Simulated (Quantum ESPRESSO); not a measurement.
# NiPSe3: spin-resolved density of states, part 2 of 2

Where do the states of the two spins of NiPSe3 lie?

Quantum ESPRESSO 7.5; PBEsol; plane waves with GBRV 1.5 PBEsol potentials, no spin-orbit coupling.

So far, absolute magnetization (μB): step 2 (the magnetic state) 2.38.

## 3. Post-processing

Level of this step: PBEsol; plane waves with GBRV 1.5 PBEsol potentials, no spin-orbit coupling, projections on orthogonalised atomic orbitals (Quantum ESPRESSO).

The input, projwfc.in:

```
&PROJWFC
  prefix = 'pwscf'
  outdir = './tmp'
  filpdos = 'pdos'
  ngauss = 0
  degauss = 0.01
  DeltaE = 0.05
  Emin = -1.95
  Emax = 12.05
/
```

On the command line:

```bash
OMP_NUM_THREADS=1 mpirun -n 4 projwfc.x -nk 4 -in projwfc.in > projwfc.out
```

The log of the run:

```text
[banner, memory and clock lines left out]
Program PROJWFC v.7.5 starts

     [... lines left out ...]
     IMPORTANT: XC functional enforced from input :
     Exchange-correlation= PBESOL
                           (   1   4  10   8   0   0   0)
     Any further DFT definition will be discarded
     Please, verify this is what you really want

     G-vector sticks info

     Check: negative core charge=   -0.000002

     Gaussian broadening (read from input): ngauss,degauss=   0    0.010000

     Calling projwave ....

  Problem Sizes
  natomwfc =           58
  nbnd     =           59
  nkstot   =           48
  npwx     =         6298
  nkb      =          180

     Atomic states used for projection
     (read from pseudopotential files):

     state #   1: atom   1 (Ni1), wfc  1 (l=0 m= 1)
     state #   2: atom   1 (Ni1), wfc  2 (l=1 m= 1)
     state #   3: atom   1 (Ni1), wfc  2 (l=1 m= 2)
     state #   4: atom   1 (Ni1), wfc  2 (l=1 m= 3)
     state #   5: atom   1 (Ni1), wfc  3 (l=2 m= 1)
     state #   6: atom   1 (Ni1), wfc  3 (l=2 m= 2)
     state #   7: atom   1 (Ni1), wfc  3 (l=2 m= 3)
     state #   8: atom   1 (Ni1), wfc  3 (l=2 m= 4)
     state #   9: atom   1 (Ni1), wfc  3 (l=2 m= 5)
     state #  10: atom   1 (Ni1), wfc  4 (l=0 m= 1)
     state #  11: atom   1 (Ni1), wfc  5 (l=1 m= 1)
     state #  12: atom   1 (Ni1), wfc  5 (l=1 m= 2)
     state #  13: atom   1 (Ni1), wfc  5 (l=1 m= 3)
     state #  14: atom   2 (Ni2), wfc  1 (l=0 m= 1)
     state #  15: atom   2 (Ni2), wfc  2 (l=1 m= 1)
     state #  16: atom   2 (Ni2), wfc  2 (l=1 m= 2)
     state #  17: atom   2 (Ni2), wfc  2 (l=1 m= 3)
     state #  18: atom   2 (Ni2), wfc  3 (l=2 m= 1)
     state #  19: atom   2 (Ni2), wfc  3 (l=2 m= 2)
     state #  20: atom   2 (Ni2), wfc  3 (l=2 m= 3)
     state #  21: atom   2 (Ni2), wfc  3 (l=2 m= 4)
     state #  22: atom   2 (Ni2), wfc  3 (l=2 m= 5)
     state #  23: atom   2 (Ni2), wfc  4 (l=0 m= 1)
     state #  24: atom   2 (Ni2), wfc  5 (l=1 m= 1)
     state #  25: atom   2 (Ni2), wfc  5 (l=1 m= 2)
     state #  26: atom   2 (Ni2), wfc  5 (l=1 m= 3)
     state #  27: atom   3 (P  ), wfc  1 (l=0 m= 1)
     state #  28: atom   3 (P  ), wfc  2 (l=1 m= 1)
     state #  29: atom   3 (P  ), wfc  2 (l=1 m= 2)
     state #  30: atom   3 (P  ), wfc  2 (l=1 m= 3)
     state #  31: atom   4 (P  ), wfc  1 (l=0 m= 1)
     state #  32: atom   4 (P  ), wfc  2 (l=1 m= 1)
     state #  33: atom   4 (P  ), wfc  2 (l=1 m= 2)
     state #  34: atom   4 (P  ), wfc  2 (l=1 m= 3)
     state #  35: atom   5 (Se ), wfc  1 (l=0 m= 1)
     state #  36: atom   5 (Se ), wfc  2 (l=1 m= 1)
     state #  37: atom   5 (Se ), wfc  2 (l=1 m= 2)
     state #  38: atom   5 (Se ), wfc  2 (l=1 m= 3)
     state #  39: atom   6 (Se ), wfc  1 (l=0 m= 1)
     state #  40: atom   6 (Se ), wfc  2 (l=1 m= 1)
     state #  41: atom   6 (Se ), wfc  2 (l=1 m= 2)
     state #  42: atom   6 (Se ), wfc  2 (l=1 m= 3)
     state #  43: atom   7 (Se ), wfc  1 (l=0 m= 1)
     state #  44: atom   7 (Se ), wfc  2 (l=1 m= 1)
     state #  45: atom   7 (Se ), wfc  2 (l=1 m= 2)
     state #  46: atom   7 (Se ), wfc  2 (l=1 m= 3)
     state #  47: atom   8 (Se ), wfc  1 (l=0 m= 1)
     state #  48: atom   8 (Se ), wfc  2 (l=1 m= 1)
     state #  49: atom   8 (Se ), wfc  2 (l=1 m= 2)
     state #  50: atom   8 (Se ), wfc  2 (l=1 m= 3)
     state #  51: atom   9 (Se ), wfc  1 (l=0 m= 1)
     state #  52: atom   9 (Se ), wfc  2 (l=1 m= 1)
     state #  53: atom   9 (Se ), wfc  2 (l=1 m= 2)
     state #  54: atom   9 (Se ), wfc  2 (l=1 m= 3)
     state #  55: atom  10 (Se ), wfc  1 (l=0 m= 1)
     state #  56: atom  10 (Se ), wfc  2 (l=1 m= 1)
     state #  57: atom  10 (Se ), wfc  2 (l=1 m= 2)
     state #  58: atom  10 (Se ), wfc  2 (l=1 m= 3)

 [... projections of the bands left out ...]

Lowdin Charges:

     Atom #   1: total charge =  18.5017, s =  2.5380, p =  7.3161, d =  8.6477,
                 spin up      =   9.6561, s =  1.2696,
                 spin up      =   9.6561, p =  3.6533, pz=  1.2220, px=  1.2156, py=  1.2156,
                 spin up      =   9.6561, d =  4.7332, dz2=  0.9719, dxz=  0.9298, dyz=  0.9298, dx2-y2=  0.9510, dxy=  0.9507,
                 spin down    =   8.8456, s =  1.2684,
                 spin down    =   8.8456, p =  3.6628, pz=  1.2262, px=  1.2187, py=  1.2179,
                 spin down    =   8.8456, d =  3.9145, dz2=  0.9636, dxz=  0.6564, dyz=  0.6569, dx2-y2=  0.8183, dxy=  0.8193,
                 polarization =   0.8105, s =  0.0012, p = -0.0095, d =  0.8188,
     Atom #   2: total charge =  18.5018, s =  2.5380, p =  7.3161, d =  8.6477,
                 spin up      =   8.8457, s =  1.2684,
                 spin up      =   8.8457, p =  3.6628, pz=  1.2262, px=  1.2187, py=  1.2179,
                 spin up      =   8.8457, d =  3.9145, dz2=  0.9636, dxz=  0.6564, dyz=  0.6569, dx2-y2=  0.8183, dxy=  0.8193,
                 spin down    =   9.6561, s =  1.2696,
                 spin down    =   9.6561, p =  3.6533, pz=  1.2220, px=  1.2156, py=  1.2156,
                 spin down    =   9.6561, d =  4.7332, dz2=  0.9719, dxz=  0.9298, dyz=  0.9298, dx2-y2=  0.9510, dxy=  0.9507,
                 polarization =  -0.8105, s = -0.0012, p =  0.0095, d = -0.8188,
     Atom #   3: total charge =   4.5776, s =  1.4603, p =  3.1173, d =  0.0000,
                 spin up      =   2.2888, s =  0.7301,
                 spin up      =   2.2888, p =  1.5587, pz=  0.5515, px=  0.5034, py=  0.5038,
                 spin up      =   2.2888, d =  0.0000, dz2=  0.0000, dxz=  0.0000, dyz=  0.0000, dx2-y2=  0.0000, dxy=  0.0000,
                 spin down    =   2.2888, s =  0.7301,
                 spin down    =   2.2888, p =  1.5587, pz=  0.5515, px=  0.5034, py=  0.5038,
                 spin down    =   2.2888, d =  0.0000, dz2=  0.0000, dxz=  0.0000, dyz=  0.0000, dx2-y2=  0.0000, dxy=  0.0000,
                 polarization =   0.0000, s =  0.0000, p =  0.0000, d =  0.0000,
     Atom #   4: total charge =   4.5776, s =  1.4603, p =  3.1173, d =  0.0000,
                 spin up      =   2.2888, s =  0.7301,
                 spin up      =   2.2888, p =  1.5587, pz=  0.5515, px=  0.5034, py=  0.5038,
                 spin up      =   2.2888, d =  0.0000, dz2=  0.0000, dxz=  0.0000, dyz=  0.0000, dx2-y2=  0.0000, dxy=  0.0000,
                 spin down    =   2.2888, s =  0.7301,
                 spin down    =   2.2888, p =  1.5587, pz=  0.5515, px=  0.5034, py=  0.5038,
                 spin down    =   2.2888, d =  0.0000, dz2=  0.0000, dxz=  0.0000, dyz=  0.0000, dx2-y2=  0.0000, dxy=  0.0000,
                 polarization =   0.0000, s =  0.0000, p =  0.0000, d =  0.0000,
     Atom #   5: total charge =   5.8501, s =  1.7814, p =  4.0687, d =  0.0000,
                 spin up      =   2.9250, s =  0.8907,
                 spin up      =   2.9250, p =  2.0343, pz=  0.7885, px=  0.5263, py=  0.7195,
                 spin up      =   2.9250, d =  0.0000, dz2=  0.0000, dxz=  0.0000, dyz=  0.0000, dx2-y2=  0.0000, dxy=  0.0000,
                 spin down    =   2.9250, s =  0.8907,
                 spin down    =   2.9250, p =  2.0343, pz=  0.7885, px=  0.5263, py=  0.7195,
                 spin down    =   2.9250, d =  0.0000, dz2=  0.0000, dxz=  0.0000, dyz=  0.0000, dx2-y2=  0.0000, dxy=  0.0000,
                 polarization =  -0.0000, s =  0.0000, p = -0.0000, d =  0.0000,
     Atom #   6: total charge =   5.8501, s =  1.7814, p =  4.0687, d =  0.0000,
                 spin up      =   2.9250, s =  0.8907,
                 spin up      =   2.9250, p =  2.0343, pz=  0.7885, px=  0.5263, py=  0.7195,
                 spin up      =   2.9250, d =  0.0000, dz2=  0.0000, dxz=  0.0000, dyz=  0.0000, dx2-y2=  0.0000, dxy=  0.0000,
                 spin down    =   2.9250, s =  0.8907,
                 spin down    =   2.9250, p =  2.0343, pz=  0.7885, px=  0.5263, py=  0.7195,
                 spin down    =   2.9250, d =  0.0000, dz2=  0.0000, dxz=  0.0000, dyz=  0.0000, dx2-y2=  0.0000, dxy=  0.0000,
                 polarization =  -0.0000, s =  0.0000, p = -0.0000, d =  0.0000,
     Atom #   7: total charge =   5.8410, s =  1.7815, p =  4.0595, d =  0.0000,
                 spin up      =   2.9206, s =  0.8908,
                 spin up      =   2.9206, p =  2.0298, pz=  0.7865, px=  0.6672, py=  0.5761,
                 spin up      =   2.9206, d =  0.0000, dz2=  0.0000, dxz=  0.0000, dyz=  0.0000, dx2-y2=  0.0000, dxy=  0.0000,
                 spin down    =   2.9203, s =  0.8906,
                 spin down    =   2.9203, p =  2.0297, pz=  0.7868, px=  0.6720, py=  0.5709,
                 spin down    =   2.9203, d =  0.0000, dz2=  0.0000, dxz=  0.0000, dyz=  0.0000, dx2-y2=  0.0000, dxy=  0.0000,
                 polarization =   0.0003, s =  0.0002, p =  0.0001, d =  0.0000,
     Atom #   8: total charge =   5.8410, s =  1.7815, p =  4.0595, d =  0.0000,
                 spin up      =   2.9203, s =  0.8906,
                 spin up      =   2.9203, p =  2.0297, pz=  0.7868, px=  0.6720, py=  0.5709,
                 spin up      =   2.9203, d =  0.0000, dz2=  0.0000, dxz=  0.0000, dyz=  0.0000, dx2-y2=  0.0000, dxy=  0.0000,
                 spin down    =   2.9206, s =  0.8908,
                 spin down    =   2.9206, p =  2.0298, pz=  0.7865, px=  0.6672, py=  0.5761,
                 spin down    =   2.9206, d =  0.0000, dz2=  0.0000, dxz=  0.0000, dyz=  0.0000, dx2-y2=  0.0000, dxy=  0.0000,
                 polarization =  -0.0003, s = -0.0002, p = -0.0001, d =  0.0000,
     Atom #   9: total charge =   5.8410, s =  1.7815, p =  4.0595, d =  0.0000,
                 spin up      =   2.9203, s =  0.8906,
                 spin up      =   2.9203, p =  2.0297, pz=  0.7868, px=  0.6720, py=  0.5709,
                 spin up      =   2.9203, d =  0.0000, dz2=  0.0000, dxz=  0.0000, dyz=  0.0000, dx2-y2=  0.0000, dxy=  0.0000,
                 spin down    =   2.9206, s =  0.8908,
                 spin down    =   2.9206, p =  2.0298, pz=  0.7865, px=  0.6672, py=  0.5761,
                 spin down    =   2.9206, d =  0.0000, dz2=  0.0000, dxz=  0.0000, dyz=  0.0000, dx2-y2=  0.0000, dxy=  0.0000,
                 polarization =  -0.0003, s = -0.0002, p = -0.0001, d =  0.0000,
     Atom #  10: total charge =   5.8410, s =  1.7815, p =  4.0595, d =  0.0000,
                 spin up      =   2.9206, s =  0.8908,
                 spin up      =   2.9206, p =  2.0298, pz=  0.7865, px=  0.6672, py=  0.5761,
                 spin up      =   2.9206, d =  0.0000, dz2=  0.0000, dxz=  0.0000, dyz=  0.0000, dx2-y2=  0.0000, dxy=  0.0000,
                 spin down    =   2.9203, s =  0.8906,
                 spin down    =   2.9203, p =  2.0297, pz=  0.7868, px=  0.6720, py=  0.5709,
                 spin down    =   2.9203, d =  0.0000, dz2=  0.0000, dxz=  0.0000, dyz=  0.0000, dx2-y2=  0.0000, dxy=  0.0000,
                 polarization =   0.0003, s =  0.0002, p =  0.0001, d =  0.0000,
     Spilling Parameter:   0.0095
```

Elapsed: 4 s, on 4 MPI ranks of Arm Neoverse V1, shared host; peak memory 0.45 GiB; 17 s of CPU time.

The density of states has structure finer than the step of the table below, so its rows give means over 0.5 eV, whole bins alone (the curve runs from -9.00 to 5.05 eV). Peaks (eV: height): up = down -3.90: 6.11, -2.50: 6.75, -2.10: 6.84, -1.40: 6.89; Ni1 d up = Ni2 d down -4.05: 1.29, -3.50: 1.4, -2.45: 1.96, -2.10: 3.64; Ni1 d down -1.40: 4.53, 0.45: 1.84; Ni2 d up -1.40: 4.53, 0.45: 1.84; P3 p up = P3 p down -6.50: 0.82, -5.90: 0.765, 2.80: 0.929, 3.75: 0.492.

Gaussian broadening of 0.136 eV on the SCF mesh. The density of states by energy, zero at the Fermi level; means over each step; values in states/eV/cell:

| energy (eV) | up = down | Ni1 d up = Ni2 d down | Ni1 d down | Ni2 d up | P3 p up = P3 p down | Se5 p up | Se5 p down |
| --- | --- | --- | --- | --- | --- | --- | --- |
| -7.5 | 0 | 0 | 0 | 0 | 0 | 0 | 0 |
| -7.0 | 0.0736 | 6.0e-4 | 4.8e-4 | 4.8e-4 | 0.0134 | 0.00703 | 0.00703 |
| -6.5 | 3.69 | 0.0487 | 0.0365 | 0.0365 | 0.593 | 0.332 | 0.332 |
| -6.0 | 3.65 | 0.0521 | 0.0344 | 0.0344 | 0.603 | 0.312 | 0.312 |
| -5.5 | 1.46 | 0.0319 | 0.0194 | 0.0194 | 0.216 | 0.134 | 0.134 |
| -5.0 | 1.40 | 0.0305 | 0.0150 | 0.0150 | 0.145 | 0.140 | 0.140 |
| -4.5 | 1.99 | 0.134 | 0.0481 | 0.0481 | 0.0954 | 0.215 | 0.215 |
| -4.0 | 5.19 | 0.990 | 0.252 | 0.252 | 0.146 | 0.516 | 0.516 |
| -3.5 | 4.98 | 1.11 | 0.489 | 0.489 | 0.0980 | 0.468 | 0.468 |
| -3.0 | 4.31 | 0.560 | 0.598 | 0.598 | 0.0890 | 0.419 | 0.419 |
| -2.5 | 5.39 | 1.40 | 0.589 | 0.589 | 0.136 | 0.435 | 0.435 |
| -2.0 | 5.93 | 2.78 | 0.867 | 0.867 | 0.107 | 0.278 | 0.278 |
| -1.5 | 5.81 | 1.05 | 3.05 | 3.05 | 0.0656 | 0.210 | 0.210 |
| -1.0 | 2.37 | 0.225 | 1.31 | 1.31 | 0.0275 | 0.104 | 0.104 |
| -0.5 | 2.87 | 0.776 | 0.363 | 0.363 | 0.0885 | 0.220 | 0.220 |
| 0.0 | 1.72 | 0.279 | 0.481 | 0.481 | 0.0295 | 0.132 | 0.132 |
| 0.5 | 3.18 | 0.178 | 1.24 | 1.24 | 0.0447 | 0.245 | 0.245 |
| 1.0 | 1.45 | 0.0207 | 0.0865 | 0.0865 | 0.0539 | 0.134 | 0.134 |
| 1.5 | 2.12 | 0.0563 | 0.117 | 0.117 | 0.138 | 0.192 | 0.192 |
| 2.0 | 1.15 | 0.00997 | 0.0232 | 0.0232 | 0.131 | 0.0909 | 0.0909 |
| 2.5 | 3.57 | 0.0261 | 0.0505 | 0.0505 | 0.699 | 0.198 | 0.198 |
| 3.0 | 3.10 | 0.0293 | 0.0549 | 0.0549 | 0.638 | 0.159 | 0.159 |
| 3.5 | 1.86 | 0.0158 | 0.0256 | 0.0256 | 0.365 | 0.103 | 0.103 |
| 4.0 | 1.41 | 0.00776 | 0.0116 | 0.0116 | 0.173 | 0.0695 | 0.0695 |
| 4.5 | 1.08 | 0.00363 | 0.00503 | 0.00503 | 0.0269 | 0.0385 | 0.0385 |

## 4. What came out

```json
{
  "state": "antiferromagnetic",
  "largest moment in a sphere": "0.831 μB"
}
```

**Reading.** Distinct peaks of the density of states (up = down) stand at -6.50, -3.90, -2.50, -2.10 and -1.40 eV; the one at -1.40 eV is strongest. These are Kohn–Sham states without spin–orbit coupling, on the mesh of the self-consistent run. The moments are opposed on like sites, so the totals of the two spins are equal and the projections on single atoms show the splitting.

[Logs and program files are shortened in this print: banners, set-up blocks, solver, clock and traceback lines can be left out without a mark of their own.]

[Logs are printed without paths, hosts, clocks, repeated set-up lines and the standing remarks that a program may print on its own settings, such as how far it seeks lower states.]

[Hosts, paths, dates, database ids (printed as entryN), source tags and the programs' standing remarks are cut or masked in the printed files.]

[Where a cell is said to come from a database of computed structures, the database is the Materials Project.]
